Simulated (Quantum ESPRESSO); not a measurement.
# AlN (P6_3mc): converging a phonon run

Aim: how the phonons of AlN (P6_3mc) move with one setting, and at what cost.

Main program and level: Quantum ESPRESSO 7.5; DFT LDA, scalar-relativistic, plane waves, PseudoDojo norm-conserving pseudopotentials.

Experimental background.

“Electronic structure and chemical bonding anisotropy investigation of wurtzite AlN” (2011, arxiv:1112.6088) quotes from earlier work for AlN, wurtzite (literature value): lattice constant a (a lattice parameter, reported experimental value) 3.111 Å [Literature experimental value cited in the paper's theory part].

For AlN, wurtzite (m-face PVT-grown bulk crystal, 300 K), “Structural, Surface and Optical Studies of m- and c-Face AlN Crystals Grown by Physical Vapor Transport Method” (2023, pmc:10004678) gives, by micro-Raman, 532 nm excitation: Raman mode (E2(low)) about 247.6 cm⁻¹; Raman mode (A1(TO)) about 610.4 cm⁻¹ [m-face sample; 325 nm excitation gives 609.2 cm-1]; Raman mode (E2(high)) about 656.1 cm⁻¹ [stress-sensitive mode; residual stress in the crystal is evaluated from it]; Raman mode (E1(TO)) about 669.1 cm⁻¹.

The database entry behind the starting cell differs from later determinations by our own check (inner coordinate u about 0.002 short), so it need not match the best structure at ambient conditions.

## (1) The structure

The structure is hexagonal, space group P6_3mc (No. 186). Conventional cell: a = 3.113 Å, b = 3.113 Å, c = 4.981 Å, α = 90.00°, β = 90.00°, γ = 120.00°. Nearest to Al lie 4 N at 1.89 Å. Nearest to N lie 4 Al at 1.89 Å. Farther neighbours and most contacts between anions are not listed.

## (2) A first look

A cheap run with smearing and empty bands tells whether the crystal has a gap, which decides between fixed occupations and smearing later on.

probe.in reads:

```
&CONTROL
  calculation = 'scf'
  prefix      = 'x'
  outdir      = './tmp'
  pseudo_dir  = './pseudo'
  tprnfor     = .true.
  tstress     = .true.
  verbosity   = 'high'
/
&SYSTEM
  ibrav       = 4
  celldm(1)   = 5.88271743
  celldm(3)   = 1.60006425
  nat         = 4
  ntyp        = 2
  ecutwfc     = 84.0
  occupations = 'smearing'
  smearing    = 'gaussian'
  degauss     = 0.01
/
&ELECTRONS
  conv_thr         = 1.0d-07
  mixing_beta      = 0.7
  electron_maxstep = 100
/
ATOMIC_SPECIES
 Al     26.9815  Al.upf
 N      14.0070  N.upf
ATOMIC_POSITIONS crystal
 Al     0.333333330   0.666666670   0.000000000
 Al     0.666666670   0.333333330   0.500000000
 N      0.333333330   0.666666670   0.380000000
 N      0.666666670   0.333333330   0.880000000
K_POINTS automatic
 6 6 4 0 0 0
```

On the command line:

```bash
OMP_NUM_THREADS=1 mpirun -n 8 pw.x -nk 8 -in probe.in > probe.out
```

The program printed:

```text
[banners, grids, parts of the stress and lines that vanish by symmetry left out]
Program PWSCF v.7.5
     bravais-lattice index     =            4
     lattice parameter (alat)  =       5.8827  a.u.
[...]
kinetic-energy cutoff     =      84.0000  Ry
     charge density cutoff     =     336.0000  Ry
     scf convergence threshold =      1.0E-07
[...]
Exchange-correlation= SLA  PW   NOGX NOGC
                           (   1   4   0   0   0   0   0)
[...]
12 Sym. Ops. (no inversion) found ( 6 have fractional translation)
[...]
(     0          1          0      )
                  (     0          0          1      )
[...]
(  0.0000000  1.0000000  0.0000000 )
                  (  0.0000000  0.0000000  1.0000000 )
[...]
(     0         -1          0      )       (  0.0000000 )
[...]
(     0          0          1      )
[...]
( -0.8660254 -0.5000000  0.0000000 )
                  (  0.0000000  0.0000000  1.0000000 )
[...]
number of k points=    21  Gaussian smearing, width (Ry)=  0.0100
[...]
End of self-consistent calculation
[...]
the Fermi energy is     8.3861 ev
!    total energy              =     -51.37324490 Ry
[...]
convergence has been achieved in   9 iterations
[...]
atom    1 type  1   force =     0.00000000   -0.00000000   -0.00448504
     atom    2 type  1   force =    -0.00000000    0.00000000   -0.00448504
     atom    3 type  2   force =    -0.00000000   -0.00000000    0.00448504
     atom    4 type  2   force =    -0.00000000   -0.00000000    0.00448504
[...]
Total force =     0.008970     Total SCF correction =     0.000010
[...]
total   stress  (Ry/bohr**3)                   (kbar)     P=      -58.78
[...]
XML data file, charge density, pseudopotentials, collected wavefunctions

   JOB DONE.
```

Run time: 3.4 s. Hardware: 8 MPI ranks of Arm Neoverse V1, shared host; 27 s of CPU time.

Numbers from this step:

```yaml
volume_per_atom: 10.45 Å³
pressure: -5.879 GPa
gap_on_the_k_mesh: 4.256 eV
```

A gap of 4.3 eV opens on this mesh, so the crystal is taken as an insulator; the start stands at -5.9 GPa.

## (3) Relaxation

The relaxation runs at a cutoff a fifth above that of the response, since stress converges more slowly with the basis than frequencies do. Forces and stress are brought to rest with tight thresholds.

relax.in reads:

```
&CONTROL
  calculation   = 'vc-relax'
  prefix        = 'x'
  outdir        = './tmp'
  pseudo_dir    = './pseudo'
  tprnfor       = .true.
  tstress       = .true.
  forc_conv_thr = 2.0d-05
  etot_conv_thr = 1.0d-07
  nstep         = 40
/
&SYSTEM
  ibrav       = 4
  celldm(1)   = 5.88271743
  celldm(3)   = 1.60006425
  nat         = 4
  ntyp        = 2
  ecutwfc     = 101
  occupations = 'fixed'
  nbnd        = 10
/
&ELECTRONS
  conv_thr         = 1.0d-11
  mixing_beta      = 0.7
  electron_maxstep = 100
/
&IONS
/
&CELL
  press_conv_thr = 0.2
/
ATOMIC_SPECIES
 Al     26.9815  Al.upf
 N      14.0070  N.upf
ATOMIC_POSITIONS crystal
 Al     0.333333330   0.666666670   0.000000000
 Al     0.666666670   0.333333330   0.500000000
 N      0.333333330   0.666666670   0.380000000
 N      0.666666670   0.333333330   0.880000000
K_POINTS automatic
 9 9 6 0 0 0
```

On the command line:

```bash
OMP_NUM_THREADS=1 mpirun -n 8 pw.x -nk 8 -in relax.in > relax.out
```

The program printed:

```text
[banners, grids, parts of the stress and lines that vanish by symmetry left out]
[banner, memory and clock lines left out]
Program PWSCF v.7.5

[...]
kinetic-energy cutoff     =     101.0000  Ry
     charge density cutoff     =     404.0000  Ry
     scf convergence threshold =      1.0E-11
[...]
energy convergence thresh.=      1.0E-07
     force convergence thresh. =      2.0E-05
     press convergence thresh. =      2.0E-01
     Exchange-correlation= SLA  PW   NOGX NOGC
                           (   1   4   0   0   0   0   0)
[...]
12 Sym. Ops. (no inversion) found ( 6 have fractional translation)
[...]
number of k points=    48
[...]
End of self-consistent calculation
[...]
highest occupied, lowest unoccupied level (ev):     6.7929   11.0487
!    total energy              =     -51.37341693 Ry
[...]
convergence has been achieved in  17 iterations
[...]
atom    1 type  1   force =     0.00000000    0.00000000   -0.00444095
     atom    2 type  1   force =     0.00000000    0.00000000   -0.00444095
     atom    3 type  2   force =    -0.00000000   -0.00000000    0.00444095
     atom    4 type  2   force =    -0.00000000   -0.00000000    0.00444095
     Total force =     0.008882     Total SCF correction =     0.000000
[...]
total   stress  (Ry/bohr**3)                   (kbar)     P=      -58.58
[...]
number of bfgs steps    =   0
[...]
CELL_PARAMETERS (alat=  5.88271743)
[...]
ATOMIC_POSITIONS (crystal)
Al               0.3333333300        0.6666666700       -0.0004718026
Al               0.6666666700        0.3333333300        0.4995281974
N                0.3333333300        0.6666666700        0.3804718026
N                0.6666666700        0.3333333300        0.8804718026
[...]
New effective cutoffs (rho, wfc):  412.17  103.23
[...]
End of self-consistent calculation
[...]
highest occupied, lowest unoccupied level (ev):     7.1162   11.6347
!    total energy              =     -51.37516484 Ry
[...]
convergence has been achieved in  10 iterations
[...]
atom    1 type  1   force =    -0.00000000   -0.00000000   -0.00128897
     atom    2 type  1   force =    -0.00000000   -0.00000000   -0.00128897
     atom    3 type  2   force =    -0.00000000   -0.00000000    0.00128897
     atom    4 type  2   force =    -0.00000000   -0.00000000    0.00128897
     Total force =     0.002578     Total SCF correction =     0.000000
[...]
total   stress  (Ry/bohr**3)                   (kbar)     P=        1.26
[...]
number of bfgs steps    =   1
[...]
CELL_PARAMETERS (alat=  5.88271743)
[...]
ATOMIC_POSITIONS (crystal)
[...]
New effective cutoffs (rho, wfc):  411.95  103.15
[...]
End of self-consistent calculation
[...]
highest occupied, lowest unoccupied level (ev):     7.1171   11.6249
!    total energy              =     -51.37517398 Ry
[...]
convergence has been achieved in   6 iterations
[...]
atom    1 type  1   force =    -0.00000000   -0.00000000   -0.00090974
     atom    2 type  1   force =    -0.00000000    0.00000000   -0.00090974
     atom    3 type  2   force =     0.00000000   -0.00000000    0.00090974
     atom    4 type  2   force =     0.00000000    0.00000000    0.00090974
     Total force =     0.001819     Total SCF correction =     0.000000
[...]
total   stress  (Ry/bohr**3)                   (kbar)     P=        0.01
[...]
number of bfgs steps    =   2
[...]
CELL_PARAMETERS (alat=  5.88271743)
[...]
ATOMIC_POSITIONS (crystal)
[...]
New effective cutoffs (rho, wfc):  411.85  103.09
[...]
End of self-consistent calculation
[...]
highest occupied, lowest unoccupied level (ev):     7.1254   11.6249
!    total energy              =     -51.37518129 Ry
[...]
convergence has been achieved in   6 iterations
[...]
atom    1 type  1   force =    -0.00000000   -0.00000000   -0.00045914
     atom    2 type  1   force =    -0.00000000   -0.00000000   -0.00045914
[...]
Total force =     0.000918     Total SCF correction =     0.000001
[...]
total   stress  (Ry/bohr**3)                   (kbar)     P=       -0.25
[...]
number of bfgs steps    =   3
[...]
CELL_PARAMETERS (alat=  5.88271743)
[...]
ATOMIC_POSITIONS (crystal)
[...]
New effective cutoffs (rho, wfc):  411.82  103.03
[...]
End of self-consistent calculation
[...]
highest occupied, lowest unoccupied level (ev):     7.1369   11.6292
!    total energy              =     -51.37518417 Ry
[...]
convergence has been achieved in   6 iterations
[...]
Total force =     0.000003     Total SCF correction =     0.000001
[...]
total   stress  (Ry/bohr**3)                   (kbar)     P=       -0.10
[...]
number of bfgs steps    =   4
[...]
small trust_radius: resetting bfgs history
[...]
CELL_PARAMETERS (alat=  5.88271743)
[...]
ATOMIC_POSITIONS (crystal)
[...]
New effective cutoffs (rho, wfc):  411.83  103.04
[...]
End of self-consistent calculation
[...]
highest occupied, lowest unoccupied level (ev):     7.1375   11.6302
!    total energy              =     -51.37518417 Ry
[...]
convergence has been achieved in   6 iterations
[...]
atom    1 type  1   force =     0.00000000   -0.00000000   -0.00000579
     atom    2 type  1   force =     0.00000000   -0.00000000   -0.00000579
     atom    3 type  2   force =     0.00000000    0.00000000    0.00000579
     atom    4 type  2   force =     0.00000000   -0.00000000    0.00000579
     Total force =     0.000012     Total SCF correction =     0.000000
[...]
total   stress  (Ry/bohr**3)                   (kbar)     P=        0.01
[...]
bfgs converged in   6 scf cycles and   5 bfgs steps
[...]
End of BFGS Geometry Optimization
     Final enthalpy           =     -51.3751841742 Ry
     File ./tmp/x.bfgs deleted, as requested
[...]
CELL_PARAMETERS (alat=  5.88271743)
[...]
ATOMIC_POSITIONS (crystal)
[...]
N                0.3333333300        0.6666666700        0.3809754393
N                0.6666666700        0.3333333300        0.8809754393
[...]
Final scf calculation at the relaxed structure.
[...]
kinetic-energy cutoff     =     101.0000  Ry
     charge density cutoff     =     404.0000  Ry
     scf convergence threshold =      1.0E-13
[...]
press convergence thresh. =      2.0E-01
     Exchange-correlation= SLA  PW   NOGX NOGC
                           (   1   4   0   0   0   0   0)
[...]
12 Sym. Ops. (no inversion) found ( 6 have fractional translation)
[...]
number of k points=    48
[...]
End of self-consistent calculation
[...]
highest occupied, lowest unoccupied level (ev):     7.1375   11.6302
!    total energy              =     -51.37517064 Ry
[...]
convergence has been achieved in  22 iterations
[...]
atom    1 type  1   force =     0.00000000   -0.00000000   -0.00000586
     atom    2 type  1   force =    -0.00000000    0.00000000   -0.00000586
     atom    3 type  2   force =     0.00000000    0.00000000    0.00000586
     atom    4 type  2   force =    -0.00000000    0.00000000    0.00000586
     Total force =     0.000012     Total SCF correction =     0.000000
[...]
total   stress  (Ry/bohr**3)                   (kbar)     P=        0.02
[...]
XML data file, charge density, pseudopotentials, collected wavefunctions
```

Wall time 41 s (8 MPI ranks).

Step by step:

```tsv
step	energy less that of the first step (eV)	largest force (eV/Å)	pressure (GPa)	volume (Å³)
1	0.0000	0.1142	-5.86	41.80
2	-0.0238	0.0331	0.13	40.57
3	-0.0239	0.0234	0.00	40.59
4	-0.0240	0.0118	-0.03	40.59
5	-0.0240	0.0000	-0.01	40.58
6	-0.0240	0.0001	0.00	40.58
7	-0.0239	0.0002	0.00	40.58
```

```tsv
conventional cell, symmetrised	before	after	change
a (Å)	3.113	3.082	-1.0 %
b (Å)	3.113	3.082	-1.0 %
c (Å)	4.981	4.933	-1.0 %
volume (Å³/atom)	10.45	10.15	-2.9 %
```

The relaxed structure:

```xyz
4
Lattice="3.0820 0.0000 0.0000 -1.5410 2.6691 0.0000 0.0000 0.0000 4.9333" Properties=species:S:1:pos:R:3 pbc="T T T"
Al    0.0000    1.7794   -0.0048
Al    1.5410    0.8897    2.4618
N     0.0000    1.7794    1.8795
N     1.5410    0.8897    4.3461
```

The last row of the table of steps is pw.x's closing run on a basis chosen anew for the final cell, so its energy can jump.

Numbers from this step:

| Property | Result |
| --- | --- |
| volume per atom | 10.15 Å³ |
| pressure | 0.002333 GPa |
| gap on the k-mesh | 4.493 eV |

The volume changes by -2.9 % from the cell with which this run began.

## (4) Ground state

The response is built on this ground state, so it is converged far tighter than an energy would need. With a gap, occupations are fixed, which also allows the response to an electric field.

scf.in reads:

```
&CONTROL
  calculation = 'scf'
  prefix      = 'x'
  outdir      = './tmp'
  pseudo_dir  = './pseudo'
  tprnfor     = .true.
  tstress     = .true.
/
&SYSTEM
  ibrav       = 4
  celldm(1)   = 5.82419098
  celldm(3)   = 1.60067106
  nat         = 4
  ntyp        = 2
  ecutwfc     = 84.0
  occupations = 'fixed'
  nbnd        = 10
/
&ELECTRONS
  conv_thr         = 1.0d-12
  mixing_beta      = 0.7
  electron_maxstep = 100
/
ATOMIC_SPECIES
 Al     26.9815  Al.upf
 N      14.0070  N.upf
ATOMIC_POSITIONS crystal
 Al     0.333333333   0.666666667  -0.000975439
 Al     0.666666667   0.333333333   0.499024561
 N      0.333333333   0.666666667   0.380975439
 N      0.666666667   0.333333333   0.880975439
K_POINTS automatic
 9 9 6 0 0 0
```

On the command line:

```bash
OMP_NUM_THREADS=1 mpirun -n 8 pw.x -nk 8 -in scf.in > scf.out
```

The program printed:

```text
[banners, grids, parts of the stress and lines that vanish by symmetry left out]
[banner, memory and clock lines left out]
Program PWSCF v.7.5

[...]
kinetic-energy cutoff     =      84.0000  Ry
     charge density cutoff     =     336.0000  Ry
     scf convergence threshold =      1.0E-12
[...]
Exchange-correlation= SLA  PW   NOGX NOGC
                           (   1   4   0   0   0   0   0)
[...]
12 Sym. Ops. (no inversion) found ( 6 have fractional translation)
[...]
number of k points=    48
[...]
End of self-consistent calculation
[...]
highest occupied, lowest unoccupied level (ev):     7.1376   11.6303
!    total energy              =     -51.37509764 Ry
[...]
convergence has been achieved in  19 iterations
[...]
atom    1 type  1   force =     0.00000000    0.00000000   -0.00000654
     atom    2 type  1   force =    -0.00000000    0.00000000   -0.00000654
     atom    3 type  2   force =     0.00000000    0.00000000    0.00000654
     atom    4 type  2   force =     0.00000000    0.00000000    0.00000654
     Total force =     0.000013     Total SCF correction =     0.000000
[...]
total   stress  (Ry/bohr**3)                   (kbar)     P=        0.13
[...]
XML data file, charge density, pseudopotentials, collected wavefunctions
```

The job ended after 9.1 s (8 MPI ranks; 72 s of CPU time).

Numbers from this step:

```
pressure : 0.01333 GPa
```

The cell stands at 0.013 GPa, close enough for phonons.

(Part 1 of 9 ends here.)

[Host names and launcher messages were left out of these logs when they were recorded.]

[Logs are printed without paths, hosts, clocks, repeated set-up lines and the standing remarks that a program may print on its own settings, such as how far it seeks lower states.]

[Hosts, paths, dates, database ids (printed as entryN), source tags and the programs' standing remarks are cut or masked in the printed files.]
